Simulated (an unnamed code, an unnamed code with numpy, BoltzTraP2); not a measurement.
# AlP: Seebeck coefficient, 300 K against p-type doping, fitted and tested on a withheld row

The database entry behind the starting cell differs from later determinations by our own check (0.1 to 0.3 % short, probably kX units), so it need not match the best structure at ambient conditions.

System: AlP, 1 Al and 1 P in the cell, space group F-43m. Cell as run: a = 3.854, b = 3.854, c = 3.854 Å, angles 60.0, 60.0, 60.0°, 2 atoms. From the study “Band extrema and thermoelectric coefficients of AlP”.

Method: DFT LDA, scalar-relativistic, plane waves, PAW (unnamed code). Settings shared by all rows: cutoff 420 eV, Gaussian occupations. Semilocal functionals usually give gaps that are too small, and light masses that are too light along with them. Without spin–orbit coupling the valence top is threefold; the coupling would split off one band and change the heavy-hole masses.

Boltzmann transport in rigid bands with a constant relaxation time, without phonon drag. Mean of the diagonal.

Computed values, one withheld:

```csv
p-type doping (cm⁻³),"Seebeck coefficient, 300 K (μV/K)"
1.000e17,803.2
1.000e18,604.8
3.000e18,?
1.000e19,406.7
3.000e19,312.7
1.000e20,211.6
3.000e20,127.0
1.000e21,64.1
```

Choose a law, fit it, and give the withheld Seebeck coefficient, 300 K (p-type doping = 3.000e18 cm⁻³).

**Law.** For a non-degenerate semiconductor the Seebeck coefficient moves by (k/e) ln 10 = 198 μV/K for each decade of carriers, a straight line in log10 n. Only rows with |S| over 200 μV/K (a picked bound, near the onset of degeneracy) and past any maximum of |S| are used. In symbols, S = c0 + c1 log10 n, with Seebeck coefficient, 300 K in μV/K.

**Fit.** Least squares on 5 rows: the means are 18.6954 for log10 n and 467.8 for the value; the sums about the means are Sxx = 5.76362 and Sxy = -1137.98. So c1 = Sxy/Sxx = -197.442 and c0 = 467.8 − c1 × 18.6954 = 4159.06.

```csv
p-type doping (cm⁻³),log10 n,computed,fit,computed − fit
1.000e17,17,803.2,802.55,0.65
1.000e18,18,604.8,605.10,-0.30
1.000e19,19,406.7,407.66,-0.96
3.000e19,19.477,312.7,313.48,-0.78
1.000e20,20,211.6,210.22,1.38
```

The slope is -197 μV/K a decade, 100 % of the non-degenerate 198.

**Prediction.** At p-type doping = 3.000e18 cm⁻³, log10 n = 18.477, so the law predicts 510.92 μV/K. The computed value is 510.2 μV/K, 0.72 below the prediction (0.1 % of it). The row lies between fitted rows, so this is an interpolation. The miss is about equal to the rms residual of the fit, 0.89.

Measured cost of this study's runs, whether or not they are used above (unnamed code, LDA, AlP, 2 atoms, cutoff 420 eV), all on 2 threads of Arm Neoverse V1, shared host:

| run | k-mesh | dense mesh | wall time |
| --- | --- | --- | --- |
| SCF | 6×6×6 | – | 1.1 s |
| SCF | 8×8×8 | – | 0.97 s |
| SCF, dense-mesh levels and bands, from a saved state | 8×8×8 | 20×20×20 | 5 s |
| SCF and states at listed k-points, from a saved state | 8×8×8 | – | 2.5 s |

[Launcher and loader lines and one remark on files are left out of these logs.]

[Logs are printed without paths, hosts, clocks, repeated set-up lines and the standing remarks that a program may print on its own settings, such as how far it seeks lower states.]

[Hosts, paths, dates, database ids (printed as entryN), source tags and the programs' standing remarks are cut or masked in the printed files.]
